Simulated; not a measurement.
# Charge state +2 of H_O in AlPO4 (P3_121), part 2 of 2

One charge state (+2) of a hydrogen on a lattice site in AlPO4 (P3_121), run in a cell of 72 host atoms with 1 O taken out and 1 H put in.

Plane-wave PAW DFT, PBEsol; relaxation and single points of a defect supercell at fixed charge in a uniform background.

So far: The starting structure; Relaxing the atoms, PBEsol.

## 3. Levels and charges at this geometry

Level of this step: plane-wave PAW DFT, PBEsol; single point of a charged defect supercell on the structure relaxed with PBEsol.

Defect states can disperse in a cell of this size, so the energy is taken again at a 2×2×2 shifted mesh, on the relaxed structure. This run also reports how far each state near the gap is spread, and the spin density at the nuclei.

The sampling is now a 2×2×2 shifted mesh.

File qp2_M1.point/input.yaml:

```yaml
crystal:
  checkpoint: "../qp2_M1.relax_smeared.run"
  host: checkpoint
total_charge: 2
basis:
  ecutwfc: 420
  xc_grid: 2
hamiltonian:
  xc: pbesol
kpoints:
  mp_grid: { grid: [2, 2, 2], shift: [0.5, 0.5, 0.5] }
magnetization:
  spin_polarized: true
  initial_magnetization: 1
  spin_locking: { lock_magnetization: hard }
scf:
  occupations: { method: fermi_dirac, width: 0.01 }
  max_iter: 80
output:
  forces: true
  eigenvalues: true
  charged_corrections:
    epsilon: [2.41, 2.41, 2.45]
    static_epsilon: 4.71
    defect_position: [0.29277, 0.421418, 0.449534]
  eigenstates: { localisation: true }
  populations: true
  efg: {}
checkpoint:
  read: "../qp2_M1.relax_smeared.run"
  write: "../qp2_M1.point.run"
  compress: false
  write_wavefunctions: false
  write_every: 100000
```

Launch:

```sh
dft run input.yaml --threads 4 --pin off --max-ram 7536MiB --backend cpu --events-out ev --progress --plain --runs-dir out
```

Numbers of over 12 decimals in the logs are rounded to 6 here.

Output:

```text
[...]
crystal.checkpoint: the structure is that of <dir>, a `relax` run, at its step 17: its result, under pbesol at a charge of 2 e; 72 atoms read, 0 with a starting moment; crystal.structure_sha256 for this input is
[...]
Crystal: 72 atoms, lattice volume = 946.487 Å³
Basis set: ecut = 420 eV, 18493 PW (Γ), exchange–correlation on 144×144×150 points (8 copies of the dense FFT grid, shifted against one another)
Bands: 261, of which v1, the nominal top of the filled ones, is band 189 counted from 1 (188 counted from 0)
Symmetry: 1 space group operations
[...]
k-points: 4 of 8 (time reversal used)
[...]
Stability of the state it starts from, as read at its close in the collinear treatment: not read negative (Ritz values of 1 − χ₀K, real part plus size of imaginary part, from 1.0 to 1.0, by its mixing steps under no symmetry); [...]
Starting moments: Σ|m| = 1 μB on 72 of 72 sites; this step starts from the density that it was given
[...]
iter 1 solved again at ethr=6.43e-6 eV; its pass at ethr=3.10e-3 eV (dr2=2.42e-2 eV) is discarded
SCF iter   1: F=—  HF=-41625.779945 eV  |F-HF|=—  |Δ(HF+E_count)|=         —  Δρ=1.29e-3 (↑4.80e-5 ↓1.29e-3)  dr2=2.23e-2  dr2_m=3.58e-3  M=1.000 μB ∫|m|=1.099 μB  β_m=0.30  ethr=6.43e-6  ⟨swp⟩=9.0  Hψ=16864  notcnv=0
[...]
spin=Collinear: Kerker preconditioning applied to the charge; magnetization (m = ρ↑ − ρ↓) channel mixes plain (no charge-response kernel on spin).
SCF iter   2: F=—  HF=-41625.778739 eV  |F-HF|=—  |Δ(HF+E_count)|=   1.21e-3  Δρ=5.72e-4 (↑1.59e-4 ↓5.72e-4)  dr2=4.16e-3  dr2_m=7.48e-4  M=1.000 μB ∫|m|=1.098 μB  β_m=0.32  ethr=5.93e-6  ⟨swp⟩=2.9  Hψ=2592  notcnv=0
[...]
SCF iter  21: F=-41625.776793 eV  HF=-41625.776793 eV  |F-HF|=3.75e-9  |Δ(HF+E_count)|=   1.16e-9  Δρ=3.95e-7 (↑2.11e-7 ↓3.95e-7)  dr2=6.65e-9  dr2_m=2.82e-10  M=1.000 μB ∫|m|=1.097 μB  ethr=5.42e-12  ⟨swp⟩=2.2  Hψ=3632  notcnv=0
SCF 1 converged in 21 iterations: F = -41625.776793 eV  dr2 = 6.65e-9
[...]
SCF converged after 21 iterations
[...]
Magnetization: 1.0000 μB (189.0000 up, 188.0000 down)
Absolute magnetization: 1.0972 μB (∫|ρ↑−ρ↓|, with the PAW one-centre terms)
[...]
Per-site moments (μB) at R_I (Å): [(1.3252333437498043e-6, 0.719303), (-0.000156042, 0.719418), (-0.000200583, 0.721150), [... 69 left out ...]
Free energy (F): -41625.776793 eV
[...]
Internal energy: -41625.765083 eV  (E = F + TS)
E sigma→0 (E₀):  -41625.770938 eV
Entropy (-TS):   -0.011710 eV (-0.163 meV/atom)
Fermi energy:    1.923824 (↑ 4.857683, ↓ 1.923698) eV
[...]
--- Forces (eV/Å), atoms counted from 1 ---
  atom   1  Al    -0.00091966     0.00093999    -0.01993526
  atom   2  Al    -0.02187652    -0.02232974     0.00597189
  [... 3 atoms left out ...]
  atom   6  P      0.00327845     0.02199976    -0.00764565
  [... 1 atom left out ...]
  atom   8  H      0.00262764    -0.00470735    -0.00460397
  [... 1 atom left out ...]
  atom  10  O     -0.01546735    -0.00108232    -0.00443936
  [... 2 atoms left out ...]
  atom  13  O     -0.00480848     0.00089294     0.00775879
  [... 2 atoms left out ...]
  atom  16  O     -0.02121706     0.02208489     0.00246191
  [... 1 atom left out ...]
  atom  18  O      0.00650341    -0.00404712    -0.00446002
  atom  19  Al     0.00894616    -0.02843812    -0.02554094
  [... 9 atoms left out ...]
  atom  29  O     -0.00537688     0.00091684     0.00201470
  [... 1 atom left out ...]
  atom  31  O     -0.00203184     0.01717743     0.03695220
  atom  32  O      0.00284277     0.00092198    -0.02467586
  [... 40 atoms left out ...]
  max |Σ_I F_I| component: 9.71e-6 eV/Å
--- PAW observables at the nuclei: V_zz in 10²¹ V/m², potentials from the cell's mean, atoms counted from 1 ---
  [... 10 lines on atoms farther from the defect left out ...]
  atom   6  P  V_zz =    -3.675831   η = 0.1971   by run symmetry: allowed
            electrostatic potential = -1487.567026 V   contact ρ = 15951.213087 e/Å³   contact ρ_s (e/Å³): all electrons -0.006234, valence -0.006097
  [... 2 lines on atoms farther from the defect left out ...]
  atom   8  H  V_zz =    +1.686785   η = 0.0048   by run symmetry: allowed
[...]
atom  10  O  V_zz =    +9.568863   η = 0.1747   by run symmetry: allowed
[...]
atom  13  O  V_zz =    +9.553345   η = 0.2043   by run symmetry: allowed
[...]
atom  16  O  V_zz =   +10.032182   η = 0.2568   by run symmetry: allowed
[...]
atom  18  O  V_zz =    +9.758811   η = 0.2118   by run symmetry: allowed
[...]
atom  19  Al V_zz =    +3.087080   η = 0.4242   by run symmetry: allowed
[...]
atom  29  O  V_zz =    +9.385172   η = 0.2830   by run symmetry: allowed
[...]
atom  31  O  V_zz =   +10.979185   η = 0.0226   by run symmetry: allowed
[...]
atom  32  O  V_zz =   +10.144621   η = 0.1076   by run symmetry: allowed
[...]
--- Charged-cell corrections in eV (Makov–Payne, q = +2.000 e, ε = [2.410, 2.410, 2.450] of the electrons, 4.710 with the ions) ---
[...]
E_corr1          = +3.429954  (monopole, q²α_M/2ε̄L, of the cell on which ε is isotropic)
  F Makov-Payne    = n/a  (the rows are of the electrons' constant alone; dft place-levels tells what screens the charge)
[...]
--- Band table (eV; the first three rows and the last of 8) ---
[...]
[... further k-points left out ...]
--- Löwdin populations: 72 sites ---
  site symbol       q [e]    m [muB]
     0     Al      1.5952    -0.0005
     1     Al      1.5879    -0.0025
  [... 3 atoms left out ...]
     5      P      3.0246    -0.0006
  [... 1 atom left out ...]
     7      H      1.0300     0.0007
  [... 1 atom left out ...]
     9      O      6.7687     0.0069
  [... 2 atoms left out ...]
    12      O      6.7657     0.0039
  [... 2 atoms left out ...]
    15      O      6.7725     0.0098
  [... 1 atom left out ...]
    17      O      6.7706     0.0055
    18     Al      1.6012    -0.0008
  [... 9 atoms left out ...]
    28      O      6.7643     0.0134
  [... 1 atom left out ...]
    30      O      6.7815     0.0109
    31      O      6.7703     0.0272
  [... 40 atoms left out ...]
  spilling = 0.014579 (of n_electrons = 377.000000)
```

Elapsed: 2.7 min, on 4 threads of Intel Xeon Platinum 8223CL at 3.00GHz (Skylake/Cascade Lake), shared host; peak memory 5 GiB.

Reading the cycles: dr2 is the Hartree energy of the density residual (eV), the measure of convergence; HF is the Harris–Foulkes estimate of the energy, which meets the free energy F at convergence.

Under PBEsol at a 2×2×2 shifted mesh the largest force component on this structure is 0.10 eV/Å, so it isn't at rest in these settings.

From eigenstates.tsv, first k-point; energies on the run's zero. The participation number counts the atoms that a state is spread over, of 72; bands count from 0.

| spin | band | energy (eV) | occupation | participation | largest share on | share |
| --- | --- | --- | --- | --- | --- | --- |
| down | 182 | 1.758 | 1.00 | 32.9 | O32 | 0.06 |
| down | 183 | 1.786 | 1.00 | 34.4 | O17 | 0.05 |
| down | 184 | 1.835 | 1.00 | 24.1 | O54 | 0.10 |
| down | 185 | 1.853 | 1.00 | 31.5 | O15 | 0.06 |
| down | 186 | 1.875 | 0.99 | 29.9 | O64 | 0.07 |
| down | 187 | 1.909 | 0.81 | 27.0 | O53 | 0.07 |
| down | 188 | 1.944 | 0.12 | 31.5 | O49 | 0.06 |
| down | 189 | 8.132 | 0.00 | 33.6 | O25 | 0.09 |
| down | 190 | 8.799 | 0.00 | 57.6 | Al19 | 0.04 |
| down | 191 | 9.067 | 0.00 | 53.8 | O67 | 0.03 |
| down | 192 | 9.175 | 0.00 | 53.5 | Al57 | 0.04 |
| up | 183 | 1.733 | 1.00 | 33.3 | O48 | 0.05 |
| up | 184 | 1.774 | 1.00 | 23.3 | O54 | 0.10 |
| up | 185 | 1.804 | 1.00 | 30.7 | O15 | 0.07 |
| up | 186 | 1.815 | 1.00 | 28.9 | O68 | 0.07 |
| up | 187 | 1.845 | 1.00 | 25.3 | O72 | 0.09 |
| up | 188 | 1.870 | 1.00 | 37.2 | O71 | 0.04 |
| up | 189 | 8.125 | 0.00 | 33.9 | O25 | 0.09 |
| up | 190 | 8.788 | 0.00 | 57.5 | Al19 | 0.04 |
| up | 191 | 9.057 | 0.00 | 53.8 | O67 | 0.03 |
| up | 192 | 9.165 | 0.00 | 53.5 | Al57 | 0.04 |
| up | 193 | 9.468 | 0.00 | 53.7 | H8 | 0.06 |

Valence electrons by atom (Löwdin), nearest atoms first, with the excess over far atoms of the same element, which can also hold differences between inequivalent host sites (the log counts sites from 0):

| atom | distance from the centre (Å) | electrons | excess |
| --- | --- | --- | --- |
| H8 | 0.19 | 1.030 | - |
| P6 | 1.57 | 3.025 | 0.258 |
| O13 | 2.43 | 6.766 | 0.003 |
| O10 | 2.53 | 6.769 | 0.006 |
| O18 | 2.55 | 6.771 | 0.008 |
| O31 | 2.98 | 6.782 | 0.019 |
| O16 | 2.99 | 6.773 | 0.010 |
| Al19 | 3.12 | 1.601 | 0.014 |

The largest moments in the atoms' spheres: O68 0.04, O50 0.04, O49 0.04, O53 0.04, O54 0.03, O71 0.03 μB.

Contact couplings A = (2/3) μ0 ge μB gN μN ρs / (2S h), for each element's most abundant magnetic isotope:

| atom | isotope | distance from the centre (Å) | contact spin density (e/Å³) | A (MHz) |
| --- | --- | --- | --- | --- |
| P58 | 31P | 5.88 | -0.0521 | -14.0 |
| P42 | 31P | 4.77 | -0.0518 | -13.9 |
| P40 | 31P | 6.60 | -0.0497 | -13.3 |
| P60 | 31P | 4.21 | -0.0351 | -9.4 |
| P41 | 31P | 4.67 | -0.0338 | -9.1 |
| P22 | 31P | 4.40 | -0.0284 | -7.6 |
| P5 | 31P | 3.99 | -0.0268 | -7.2 |
| P59 | 31P | 4.34 | -0.0231 | -6.2 |
| P4 | 31P | 5.83 | -0.0181 | -4.8 |
| Al37 | 27Al | 5.11 | -0.0250 | -4.3 |

## 4. Summary of results

* charge: +2
* total moment: 1.00 μB, locked in the input
* energy gained in the first finished relaxation of this state as set up: 4.70 eV, from the randomly displaced start
* largest displacement from the ideal sites: 1.37 Å
* neighbours of H8: P 1.41, O 2.36, O 2.36, O 2.40, O 3.13, O 3.13, O 3.19 Å
* move of H8 off its site: 0.19 Å
* states at the filling edge: filled in part
* largest moment in an atom's sphere: 0.04 μB on O68; 1 other comes within a tenth of that

**Reading.** At charge +2 the cell relaxes by 4.70 eV from its start (a figure that depends in part on that start) in its first finished relaxation; after the last one (PBEsol) atoms stand up to 1.37 Å from the ideal sites. The energy fell by 4.698 eV from the randomly displaced start; against the sites as typed, Al19 ends farthest off, by 1.37 Å, once the mean shift is taken out. Under PBEsol at a 2×2×2 shifted mesh, some levels at the filling edge are filled in part, under a smearing of 0.01 eV. Under PBEsol the spin or a carrier reads as spread out; as far as it is, those hyperfine couplings shrink as the cell grows and aren't those of a centre alone. Fixed occupations did not converge here, and a width of 0.01 eV did. Limits: PBEsol makes the gap too small and tends to spread out bound carriers; force components of up to 0.10 eV/Å remain in a run at the final settings.

[Logs are printed without paths, hosts, clocks, repeated set-up lines and the standing remarks that a program may print on its own settings, such as how far it seeks lower states.]

[Hosts, paths, dates, database ids (printed as entryN), source tags and the programs' standing remarks are cut or masked in the printed files.]

[A defect's name tells the site on which it was built; relaxed atoms can leave that site.]

[For some hosts the program warned that the k-mesh of the response run may be too coarse for force constants and the static dielectric constant; such warnings are not shown here.]
